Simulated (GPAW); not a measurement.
**Collinear magnetic orders of GdCu2 with GPAW**

A self-consistent run ends on one state, which hangs on the start. Several orders of GdCu2 are started in GPAW and their energies compared.

Main program and level: GPAW 26.7.0; PBE with U = 6 eV on Gd f; plane waves with GPAW's PAW setups, scalar-relativistic.

## (1) Set-up

The structure is orthorhombic, space group Imma (No. 74). Conventional cell: a = 4.303 Å, b = 6.882 Å, c = 7.273 Å, α = 90.00°, β = 90.00°, γ = 90.00°. Nearest to Gd lie 12 Cu at 2.96 to 3.13 Å. Nearest to Cu lie 4 Cu at 2.48 to 2.70 Å and 6 Gd at 2.96 to 3.13 Å. Farther neighbours are not listed.

The cell comes from a database of computed structures and need not be the stable phase.

## (2) Run 1 (ferro ++)

Parallel moments need no larger cell; this start tests for a ferromagnetic state only. A Hubbard term is added for the open shell, at a value in common use.

Contents of order1.py:

```python
import json
import numpy as np
from ase import Atoms
from ase.parallel import paropen, parprint
from gpaw import GPAW

atoms = Atoms(['Gd', 'Gd', 'Cu', 'Cu', 'Cu', 'Cu'],
    cell=[[-2.15172484, 3.44115697, 3.63666221],
         [2.15172484, -3.44115697, 3.63666221],
         [2.15172484, 3.44115697, -3.63666221]],
    scaled_positions=[[0.7066358, 0.9566358, 0.75],
         [0.2933642, 0.0433642, 0.25],
         [0.88900312, 0.33500907, 0.55399405],
         [0.11099688, 0.66499093, 0.44600595],
         [0.71898498, 0.66499093, 0.05399405],
         [0.28101502, 0.33500907, 0.94600595]],
    pbc=True,
    magmoms=[7.0, 7.0, 0.0, 0.0, 0.0, 0.0])
atoms.calc = GPAW(mode={'name': 'pw', 'ecut': 700},
    xc='PBE',
    kpts={'size': (8, 8, 8), 'gamma': True},
    occupations={'name': 'fermi-dirac', 'width': 0.05},
    convergence={'density': 1e-05, 'energy': 1e-05},
    maxiter=200,
    setups={'Gd': ':f,6.0'},
    symmetry={'tolerance': 1e-4},
    txt='order1.txt')
e = atoms.get_potential_energy(force_consistent=True)
res = {'free_energy': e, 'energy_sigma0': atoms.get_potential_energy(), 'fermi_energy': atoms.calc.get_fermi_level()}
res['moments'] = atoms.get_magnetic_moments().tolist()
res['total'] = atoms.get_magnetic_moment()
parprint('site moments (muB):', np.round(res['moments'], 3))
parprint(f"total moment: {res['total']:.3f} muB")
parprint(f'free energy: {e:.6f} eV')
atoms.calc.write('order1.gpw')
with paropen('results.json', 'w') as f:
    json.dump(res, f)
```

Command:

```
OMP_NUM_THREADS=1 mpirun -n 8 gpaw python order1.py > order1.log
```

What it wrote:

```text
site moments (muB): [ 7.01e+00  7.01e+00 -7.00e-03 -7.00e-03 -7.00e-03 -7.00e-03]
total moment: 14.708 muB
free energy: -43.516014 eV

--- order1.txt ---
Input parameters:
  mode=PW(ecut=700),
  convergence={'density': 1e-05, 'energy': 1e-05},
  kpts=MonkhorstPack(size=(8, 8, 8), gamma=True),
  maxiter=200,
  occupations=Occupations(name='fermi-dirac', width=0.05),
  setups={'Gd': ':f,6.0'},
  symmetry=Symmetry(tolerance=0.0001),
  xc=XC(name='PBE')

Diagonalizing LCAO Hamiltonian
Converting LCAO to pw mode

        CuCu
              Gd

        Gd
            CuCu

Atoms  # Å, Bohr magnetons
|   | symbol |         x |         y |         z |    initial magnetic moments |
|---|--------|-----------|-----------|-----------|-----------------------------|
| 0 |     Gd |  2.151725 |  1.720578 |  3.321260 | ( 0.0000,  0.0000,  7.0000) |
| 1 |     Gd | -0.000000 |  1.720578 |  0.315402 | ( 0.0000,  0.0000,  7.0000) |
| 2 |     Cu | -0.000000 |  3.812761 |  2.436630 | ( 0.0000,  0.0000,  0.0000) |
| 3 |     Cu |  2.151725 | -0.371604 |  1.200033 | ( 0.0000,  0.0000,  0.0000) |
| 4 |     Cu | -0.000000 |  0.371604 |  4.836695 | ( 0.0000,  0.0000,  0.0000) |
| 5 |     Cu |  2.151725 |  3.069553 | -1.200033 | ( 0.0000,  0.0000,  0.0000) |

Unit cell  # Å
| periodic |         x |         y |         z |  lengths |     angles |
|----------|-----------|-----------|-----------|----------|------------|
|      yes | -2.151725 |  3.441157 |  3.636662 | 5.449476 | 133.486782 |
|      yes |  2.151725 | -3.441157 |  3.636662 | 5.449476 | 101.683328 |
|      yes |  2.151725 |  3.441157 | -3.636662 | 5.449476 |  96.275566 |

Number of symmetries: 4

BZ-sampling:
  Number of BZ points: 512
  Number of IBZ points: 150

  Monkhorst-Pack size: [8, 8, 8]
  Monkhorst-Pack shift: [0.0625, 0.0625, 0.0625]

K-points  # in reciprocal-cell coordinates
|     |                                coordinates |     weight |
|-----|--------------------------------------------|------------|
|   0 | (  0.00000000,   0.00000000,   0.00000000) | 0.00195312 |
|   1 | (  0.00000000,   0.12500000,  -0.12500000) | 0.00390625 |
|   2 | (  0.00000000,   0.25000000,  -0.25000000) | 0.00390625 |
|   3 | (  0.00000000,   0.37500000,  -0.37500000) | 0.00390625 |
|   4 | (  0.00000000,   0.50000000,   0.50000000) | 0.00195312 |
|   5 | (  0.12500000,  -0.37500000,   0.25000000) | 0.00781250 |
|   6 | (  0.12500000,  -0.37500000,   0.37500000) | 0.00390625 |
|   7 | (  0.12500000,  -0.25000000,   0.12500000) | 0.00781250 |
|   8 | (  0.12500000,  -0.25000000,   0.25000000) | 0.00390625 |
|   9 | (  0.12500000,  -0.12500000,  -0.12500000) | 0.00390625 |
| ... |                                            |            |
| 149 | (  0.50000000,   0.50000000,   0.50000000) | 0.00195312 |

Plane wave coefficients: 4550
Cutoff: 700.0 eV

Spin-components: 2 (collinear spins)
Bands:           61
Projectors:      40
Spin-degeneracy: 1
Datatype:        complex128

Parallelization:
  kpt:    8
  domain: 1
  band:   1

Density:
  Valence electrons: 80.0
  Components: 2
  Grid points: [35 35 35]
  Charge: 0.0  # |e|

Potential:
  Grid points: [35 35 35]

species:
  Gd:
    name:    Gadolinium
    Z:       64.0
    valence: 18
    core:    46
    charge:  0.0  # [|e|]
    Hubbard: {U: 6.0,  # eV
              l: 3,
              scale: True}
    compensation charges:
      type: gauss
      rc: 0.35  # [Å]
      lmax: 2
    cutoffs:
      filter: 1.17  # [Å]
      core: 1.83  # [Å]
    projectors
    | kind |    occ | energy [eV] | rcut [Å] |
    |------|--------|-------------|----------|
    |   5s |  2.000 |     -49.740 |    1.164 |
    |   6s |  2.000 |      -4.126 |    1.164 |
    |   5p |  6.000 |     -27.264 |    1.164 |
    |   6p |  0.000 |      -1.333 |    1.164 |
    |   5d |  1.000 |      -2.532 |    1.164 |
    |   4f |  7.000 |      -8.689 |    1.164 |
    |    d |        |      24.679 |    1.164 |
    |    f |        |      18.522 |    1.164 |

    Using partial waves for Gd as LCAO basis

  Cu:
    name:    Copper
    Z:       29.0
    valence: 11
    core:    18
    charge:  0.0  # [|e|]
    compensation charges:
      type: gauss
      rc: 0.33  # [Å]
      lmax: 2
    cutoffs:
      filter: 2.06  # [Å]
      core: 2.43  # [Å]
    projectors
    | kind |    occ | energy [eV] | rcut [Å] |
    |------|--------|-------------|----------|
    |   4s |  1.000 |      -4.609 |    1.164 |
    |   4p |  0.000 |      -0.698 |    1.164 |
    |   3d | 10.000 |      -5.039 |    1.058 |
    |    s |        |      22.603 |    1.164 |
    |    p |        |      26.513 |    1.164 |
    |    d |        |      22.172 |    1.058 |

    Using partial waves for Cu as LCAO basis

Reference energy: -793488.955215  # eV

eigensolver:
  PPCG
  Converge bands: occupied
  niter=2

density mixing:
  MSR1-Mixer
  Pratt-step length: 0.05
  Maximum mixing coefficient: 0.75
  Old densities: 10
  SVD Regularization: 0.005
  Good broyden scale: 1.0
  Trust region scale: 1.0
  Backstep threshold: 4.0
  History deletion threshold: 6.0
  Fourier metric: weight=20.0, sigma=0.015

occupation numbers:
  Fermi-Dirac:
    width: 0.0500  # eV

poisson solver:
  ecut: 5600.0  # eV

xc functional:
  name: PBE with 2 nearest neighbor stencil

convergence criteria:
- Maximum integral of absolute [dens]ity change: 1e-05 electrons / valence electron
- Maximum [total energy] change in last 3 cyles: 1e-05 eV / valence electron
- Maximum integral of absolute [eigenst]ate change: 4e-08 eV^2 / valence electron
maximum number of iterations: 200

SCF iterations
|iter     |      energy | eigst |  dens |  magmom |
|---------|-------------|-------|-------|---------|
|iter:   1|       0s |  -56.968906 | +0.82 |       | +13.9958|
|iter:   2|      22s |  -52.129200 | -0.60 | -0.81 | +13.9900|
|iter:   3|      44s |  -45.672770 | +0.03 | -0.93 | +14.3162|
|iter:   4|      66s |  -44.409605 | -0.97 | -1.41 | +14.4114|
|iter:   5|      89s |  -43.490528 | -0.75 | -1.52 | +14.6756|
|iter:   6|     112s |  -43.494426 | -1.97 | -1.83 | +14.7360|
|iter:   7|     134s |  -43.500671 | -2.93 | -2.12 | +14.7488|
|iter:   8|     156s |  -43.500269 | -3.61 | -2.59 | +14.7361|
|iter:   9|     178s |  -43.500156c| -4.35 | -3.05 | +14.7201|
|iter:  10|     200s |  -43.500182c| -5.17 | -3.60 | +14.7166|
|iter:  11|     223s |  -43.500168c| -5.62 | -3.66 | +14.7161|
|iter:  12|     245s |  -43.500180c| -6.16 | -3.81 | +14.7109|
|iter:  13|     268s |  -43.500182c| -6.91 | -4.36 | +14.7093|
|iter:  14|     290s |  -43.500184c| -7.80c| -4.64 | +14.7087|
|iter:  15|     301s |  -43.500185c| -7.87c| -4.88 | +14.7077|
|iter:  16|     311s |  -43.500185c| -7.91c| -5.44c| +14.7076|

Converged in 16 steps
Energy contributions relative to reference atoms: (reference = -793488.955215)

Energy contributions:
  Kinetic:          22.470897
  Coulomb:         -25.398092
  Zero:             -0.796875
  External:          0.000000
  Xc:              -39.760286
  Entropy:          -0.031658
  Spinorbit:         0.000000
  ----------------------------
  Free energy:     -43.516014
  Extrapolated:    -43.500185

dipole moment: (-0.000002, -0.000003, -0.000003)  # |e|*Ang

Total magnetic moment: (0.000000, 0.000000, 14.707555)

Local magnetic moments
|        x |        y |         z |
|----------|----------|-----------|
| 0.000000 | 0.000000 |  7.009880 |  # Gd   0
| 0.000000 | 0.000000 |  7.009880 |  # Gd   1
| 0.000000 | 0.000000 | -0.006506 |  # Cu   2
| 0.000000 | 0.000000 | -0.006506 |  # Cu   3
| 0.000000 | 0.000000 | -0.006506 |  # Cu   4
| 0.000000 | 0.000000 | -0.006506 |  # Cu   5

Fermi level: 9.084
Eigenvalues  # (at kpt = [0.000, 0.000, 0.000])
| band index |      eig [eV] | occ [0-1] |      eig [eV] | occ [0-1] |
|------------|---------------|-----------|---------------|-----------|
|          0 |       -36.248 |     1.000 |       -33.064 |     1.000 |
|        ... |               |           |               |           |
|         33 |         5.872 |     1.000 |         9.200 |     0.089 |
|         34 |         5.896 |     1.000 |         9.258 |     0.030 |
|         35 |         5.918 |     1.000 |         9.745 |     0.000 |
|         36 |         6.114 |     1.000 |        10.625 |     0.000 |
|         37 |         6.200 |     1.000 |        11.878 |     0.000 |
|         38 |         6.353 |     1.000 |        12.445 |     0.000 |
|         39 |         6.464 |     1.000 |        12.476 |     0.000 |
|         40 |         6.484 |     1.000 |        12.478 |     0.000 |
|         41 |         6.743 |     1.000 |        12.484 |     0.000 |
|         42 |         6.784 |     1.000 |        12.500 |     0.000 |
|         43 |         7.196 |     1.000 |        12.636 |     0.000 |
|         44 |         8.191 |     1.000 |        12.640 |     0.000 |
|         45 |         8.346 |     1.000 |        12.657 |     0.000 |
|         46 |         8.439 |     1.000 |        12.681 |     0.000 |
|         47 |         8.669 |     1.000 |        12.700 |     0.000 |
|         48 |         8.957 |     0.927 |        12.703 |     0.000 |
|        ... |               |           |               |           |
|         60 |        16.560 |     0.000 |        17.585 |     0.000 |

No gap
No difference between direct/indirect transitions
```

It took 5.8 min on 8 MPI ranks of Arm Neoverse V2, shared host; peak memory 4 GiB.

Spin moment in the augmentation sphere by atom:

```
atom  spin moment in the augmentation sphere (μB)
 Gd1                                         7.01
 Gd2                                         7.01
 Cu3                                        -0.01
 Cu4                                        -0.01
 Cu5                                        -0.01
 Cu6                                        -0.01
```

Numbers from this step:

```
magnetization : 14.71 μB
final state   : ferromagnetic
```

After 16 cycles the largest moment stands at 7.01 μB.

[end of part 1 of 2]

[Logs and program files are shortened in this print: banners, set-up blocks, solver, clock and traceback lines can be left out without a mark of their own.]

[Logs are printed without paths, hosts, clocks, repeated set-up lines and the standing remarks that a program may print on its own settings, such as how far it seeks lower states.]

[Hosts, paths, dates, database ids (printed as entryN), source tags and the programs' standing remarks are cut or masked in the printed files.]

[Where a cell is said to come from a database of computed structures, the database is the Materials Project.]
